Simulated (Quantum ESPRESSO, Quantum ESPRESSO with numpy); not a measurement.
# KBr: band edges, effective masses and transport, part 5 of 5

How do electrons and holes move in KBr? Find the band edges, their curvature and the transport coefficients against doping.

Quantum ESPRESSO 7.5; DFT LDA, scalar-relativistic, plane waves, GBRV ultrasoft pseudopotentials.

So far. Step 6 (Bands along a path): On this path the gap is direct, 4.36 eV, with the valence top at Γ and the conduction bottom at Γ. Step 7 (Effective masses): The refined gap is 4.363 eV, within a few meV of the value on the ground-state mesh. The valence top is threefold here, which spin–orbit coupling would split.

### 8. Transport from the interpolated bands

The bands are interpolated by star functions and summed on a fine mesh. With rigid bands and one relaxation time τ, the Seebeck coefficient is free of τ and the conductivities scale with it.

This step: DFT LDA, scalar-relativistic, plane waves, GBRV ultrasoft pseudopotentials (Quantum ESPRESSO with numpy post-processing).

Numbers from this step:

| Quantity | Value |
| --- | --- |
| hole density-of-states mass at 300 K | 4.46 m_e, all valleys |
| electron density-of-states mass at 300 K | 0.345 m_e, all valleys; rough where light |
| gap used | 4.363 eV |

Rigid bands, constant relaxation time; rows that the mesh does not resolve are left out; x, y and z agree. Transport, by row, the first 40 of 47 rows:

| T (K) | doping (cm^-3, + holes) | mu - E_VBM (eV) | S x (uV/K) | sigma/tau x (1/(Ω m s)) | kappa_e/tau x (W/(m K s)) | S² sigma/tau x (W/(m K² s)) | R_H, B along z (cm³/C) | Lorenz number (1e-8 V²/K²) | conductivity mass (m_e) | minority/majority carriers | mean S with tau ~ 1/DOS (uV/K) |
| --- | --- | --- | --- | --- | --- | --- | --- | --- | --- | --- | --- |
| 300 | -1.00e21 | 5.212 | -11.9 | 5.32e19 | 3.88e14 | 7.50e9 | -0.00622 | 2.43 | 0.53 | 6.70e-89 | -2.5 |
| 300 | -3.00e20 | 4.789 | -24.8 | 1.98e19 | 1.43e14 | 1.21e10 | -0.0208 | 2.41 | 0.428 | 2.80e-81 | -11.3 |
| 300 | -1.00e20 | 4.578 | -48.9 | 7.35e18 | 5.14e13 | 1.76e10 | -0.0625 | 2.33 | 0.384 | 3.00e-77 | -29.6 |
| 300 | -3.00e19 | 4.457 | -101 | 2.32e18 | 1.49e13 | 2.37e10 | -0.208 | 2.14 | 0.364 | 1.00e-74 | -71.7 |
| 300 | -1.00e19 | 4.398 | -172 | 7.89e17 | 4.70e12 | 2.33e10 | -0.624 | 1.99 | 0.357 | 3.10e-73 | -133.5 |
| 300 | -3.00e18 | 4.355 | -265.6 | 2.39e17 | 1.36e12 | 1.68e10 | -2.08 | 1.9 | 0.354 | 5.50e-72 | -220.6 |
| 300 | -1.00e18 | 4.323 | -357.2 | 7.97e16 | 4.48e11 | 1.02e10 | -6.24 | 1.87 | 0.353 | 5.60e-71 | -309.8 |
| 300 | -1.00e17 | 4.262 | -554.1 | 7.98e15 | 4.45e10 | 2.45e9 | -62.4 | 1.86 | 0.353 | 6.00e-69 | -505.7 |
| 300 | 1.00e17 | 0.2008 | 884.1 | 1.22e15 | 6.59e9 | 9.50e8 | 88.1 | 1.81 | 2.32 | 6.00e-69 | 831.2 |
| 300 | 1.00e18 | 0.1413 | 685.7 | 1.22e16 | 6.59e10 | 5.72e9 | 8.81 | 1.81 | 2.32 | 6.00e-71 | 632.8 |
| 300 | 3.00e18 | 0.1128 | 591.1 | 3.65e16 | 1.98e11 | 1.27e10 | 2.94 | 1.81 | 2.32 | 6.70e-72 | 538.2 |
| 300 | 1.00e19 | 0.0814 | 487.6 | 1.22e17 | 6.60e11 | 2.89e10 | 0.881 | 1.81 | 2.32 | 5.90e-73 | 434.9 |
| 300 | 3.00e19 | 0.0523 | 393.6 | 3.64e17 | 1.98e12 | 5.64e10 | 0.294 | 1.82 | 2.32 | 6.40e-74 | 341.2 |
| 300 | 1.00e20 | 0.0186 | 292.2 | 1.21e18 | 6.66e12 | 1.03e11 | 0.0882 | 1.84 | 2.34 | 5.20e-75 | 241 |
| 300 | 3.00e20 | -0.0167 | 204.1 | 3.56e18 | 2.04e13 | 1.49e11 | 0.0295 | 1.9 | 2.37 | 4.40e-76 | 155.2 |
| 300 | 1.00e21 | -0.0699 | 120.6 | 1.13e19 | 6.97e13 | 1.64e11 | 0.00899 | 2.06 | 2.5 | 1.70e-77 | 75.7 |
| 600 | -1.00e21 | 5.206 | -25.3 | 5.29e19 | 7.82e14 | 3.40e10 | -0.00623 | 2.46 | 0.533 | 1.40e-44 | -1.5 |
| 600 | -3.00e20 | 4.783 | -49.3 | 1.96e19 | 2.73e14 | 4.76e10 | -0.0208 | 2.33 | 0.432 | 1.70e-40 | -23.8 |
| 600 | -1.00e20 | 4.567 | -93.4 | 7.22e18 | 9.33e13 | 6.30e10 | -0.0625 | 2.15 | 0.39 | 3.30e-38 | -60.4 |
| 600 | -3.00e19 | 4.434 | -169.3 | 2.27e18 | 2.67e13 | 6.50e10 | -0.208 | 1.97 | 0.373 | 1.40e-36 | -129.1 |
| 600 | -1.00e19 | 4.355 | -254.1 | 7.66e17 | 8.65e12 | 4.95e10 | -0.624 | 1.88 | 0.368 | 2.00e-35 | -209.6 |
| 600 | -3.00e18 | 4.284 | -354.1 | 2.31e17 | 2.56e12 | 2.90e10 | -2.08 | 1.85 | 0.366 | 2.60e-34 | -307.4 |
| 600 | -1.00e18 | 4.225 | -447.7 | 7.72e16 | 8.51e11 | 1.55e10 | -6.25 | 1.84 | 0.365 | 2.50e-33 | -400.3 |
| 600 | -1.00e17 | 4.105 | -645.6 | 7.72e15 | 8.49e10 | 3.22e9 | -62.5 | 1.83 | 0.365 | 2.50e-31 | -597.8 |
| 600 | 1.00e17 | 0.4618 | 982.4 | 1.06e15 | 1.15e10 | 1.02e9 | 92.2 | 1.82 | 2.67 | 2.50e-31 | 917.7 |
| 600 | 1.00e18 | 0.3427 | 784 | 1.06e16 | 1.15e11 | 6.49e9 | 9.22 | 1.82 | 2.67 | 2.50e-33 | 719.3 |
| 600 | 3.00e18 | 0.2859 | 689.3 | 3.17e16 | 3.45e11 | 1.51e10 | 3.07 | 1.82 | 2.67 | 2.80e-34 | 624.7 |
| 600 | 1.00e19 | 0.2235 | 585.7 | 1.06e17 | 1.15e12 | 3.62e10 | 0.922 | 1.82 | 2.67 | 2.50e-35 | 521 |
| 600 | 3.00e19 | 0.1663 | 491.3 | 3.16e17 | 3.45e12 | 7.64e10 | 0.307 | 1.82 | 2.67 | 2.80e-36 | 426.7 |
| 600 | 1.00e20 | 0.1025 | 388.5 | 1.05e18 | 1.15e13 | 1.59e11 | 0.0923 | 1.83 | 2.68 | 2.40e-37 | 324 |
| 600 | 3.00e20 | 0.0416 | 296.7 | 3.11e18 | 3.46e13 | 2.74e11 | 0.0309 | 1.85 | 2.72 | 2.50e-38 | 232.2 |
| 600 | 1.00e21 | -0.0343 | 202.3 | 9.96e18 | 1.15e14 | 4.07e11 | 0.00935 | 1.92 | 2.83 | 1.70e-39 | 137.5 |
| 900 | -3.00e20 | 4.772 | -73.1 | 1.93e19 | 3.89e14 | 1.03e11 | -0.0209 | 2.24 | 0.438 | 1.00e-26 | -37.8 |
| 900 | -1.00e20 | 4.548 | -130.5 | 7.05e18 | 1.29e14 | 1.20e11 | -0.0626 | 2.04 | 0.4 | 5.60e-25 | -89 |
| 900 | -3.00e19 | 4.396 | -216.6 | 2.20e18 | 3.76e13 | 1.03e11 | -0.209 | 1.9 | 0.384 | 1.30e-23 | -170.6 |
| 900 | -1.00e19 | 4.293 | -305.6 | 7.42e17 | 1.23e13 | 6.93e10 | -0.626 | 1.85 | 0.38 | 1.50e-22 | -257.4 |
| 900 | -3.00e18 | 4.193 | -407.2 | 2.24e17 | 3.68e12 | 3.71e10 | -2.09 | 1.83 | 0.378 | 1.80e-21 | -358 |
| 900 | -1.00e18 | 4.106 | -501.3 | 7.46e16 | 1.22e12 | 1.87e10 | -6.26 | 1.82 | 0.378 | 1.70e-20 | -451.8 |
| 900 | -1.00e17 | 3.926 | -699.4 | 7.46e15 | 1.22e11 | 3.65e9 | -62.6 | 1.82 | 0.378 | 1.70e-18 | -649.8 |
| 900 | 1.00e17 | 0.752 | 1045 | 8.87e14 | 1.30e10 | 9.68e8 | 98.1 | 1.63 | 3.18 | 1.70e-18 | 972.3 |

Mean of the diagonal. Table of Seebeck coefficient by p-type doping:

| p-type doping (cm^-3) | 300 K (μV/K) | 600 K (μV/K) | 900 K (μV/K) |
| --- | --- | --- | --- |
| 1.0e17 | 884 | 982 | 1045 |
| 1.0e18 | 686 | 784 | 846 |
| 3.0e18 | 591 | 689 | 752 |
| 1.0e19 | 488 | 586 | 648 |
| 3.0e19 | 394 | 491 | 553 |
| 1.0e20 | 292 | 388 | 450 |
| 3.0e20 | 204 | 297 | 357 |
| 1.0e21 | 121 | 202 | 258 |

The density of states has structure finer than the step of the table below, so its rows give means over 0.2 eV, whole bins alone (the curve runs from -1.5 to 5.86 eV). Peaks (eV: height): -1.06: 5.36, -0.46: 18.1.

Table of density of states by energy, zero at the valence-band maximum; means over each step:

| energy (eV) | density of states (states/eV/cell) |
| --- | --- |
| -1.4 | 1.03 |
| -1.2 | 3.17 |
| -1.0 | 4.23 |
| -0.8 | 1.72 |
| -0.6 | 5.48 |
| -0.4 | 10.8 |
| -0.2 | 3.05 |
| 0.0 | 0.465 |
| 0.2 | 0 |
| 0.4 | 0 |
| 0.6 | 0 |
| 0.8 | 0 |
| 1.0 | 0 |
| 1.2 | 0 |
| 1.4 | 0 |
| 1.6 | 0 |
| 1.8 | 0 |
| 2.0 | 0 |
| 2.2 | 0 |
| 2.4 | 0 |
| 2.6 | 0 |
| 2.8 | 0 |
| 3.0 | 0 |
| 3.2 | 0 |
| 3.4 | 0 |
| 3.6 | 0 |
| 3.8 | 0 |
| 4.0 | 0 |
| 4.2 | 0 |
| 4.4 | 0.0152 |
| 4.6 | 0.0491 |
| 4.8 | 0.0759 |
| 5.0 | 0.105 |
| 5.2 | 0.138 |
| 5.4 | 0.254 |
| 5.6 | 0.524 |

Settings: bands on 18×18×18 points, 1247 star functions (5 a point), sums on 108×108×108; no shift of the gap.

The thermal density-of-states mass of electrons, 0.34 mₑ, agrees with 0.34 mₑ from the curvature and the valley count.

### 9. Results

```
gap                                                      : 4.363 eV, direct
valence-band maximum                                     : Γ
conduction-band minimum                                  : Γ
electron masses (mₑ)                                     : 0.34, 0.34, 0.34
hole masses along [100], from the top branch down (mₑ)   : 3.16, 3.16, 0.445
hole masses along [111], from the top branch down (mₑ)   : 2.17, 2.17, 0.511
Seebeck coefficient at 300 K, n-type 1e19 cm⁻³ (x, y, z) : -172, -172, -172 µV/K
Seebeck coefficient at 300 K, p-type 1e19 cm⁻³ (x, y, z) : 488, 488, 488 µV/K
```

What this shows: KBr has a direct gap of 4.36 eV at this level, from Γ to Γ, with conductivity masses of 0.34 mₑ (from the curvature) for electrons and 2.3 mₑ (thermal average) for holes. The conduction valley is nearly isotropic. The valence top is 3-fold degenerate, so holes have several branches whose masses depend on direction. Spin–orbit coupling, left out here, would split a branch off, which lowers the hole density of states and the p-type Seebeck coefficient. At 1e20 cm⁻³ and 300 K the power factor over τ is larger for holes, by a factor of 5.9; equal relaxation times are assumed, which favours heavy bands. Between 1e17 and 1e18 cm⁻³ the Seebeck coefficient of holes falls by 198 µV/K, the (k/e) ln 10 = 198 µV/K a decade of a non-degenerate gas. Holes in wide-gap halides tend to trap themselves and hop, and such crystals are hard to dope, so the p-type rows are formal. Semilocal functionals usually give gaps that are too small, and light masses that are too light along with them. Spin–orbit coupling is left out, which can shift and split bands of the heavier elements.

Wall times in the study that this comes from, which may hold more runs than are used here (Quantum ESPRESSO's pw.x, LDA, KBr, 2 atoms, cutoff 40 Ry), all on 4 MPI ranks of Arm Neoverse V1, shared host:

| run | k-mesh | dense mesh | runs | wall time |
| --- | --- | --- | --- | --- |
| SCF | 6×6×6 | – | 2 | 4 to 5 s each |
| cell relaxation | 6×6×6 | – | 1 | 32 s |
| states at fixed density | 18×18×18 | 18×18×18 | 1 | 48 s |
| bands at fixed density | – | – | 2 | 13 to 20 s each |

Each time is that of one step. Some steps read the files of earlier runs, which need not all be listed here.

[Launcher and loader lines and one remark on files are left out of these logs.]

[Logs are printed without paths, hosts, clocks, repeated set-up lines and the standing remarks that a program may print on its own settings, such as how far it seeks lower states.]

[Hosts, paths, dates, database ids (printed as entryN), source tags and the programs' standing remarks are cut or masked in the printed files.]
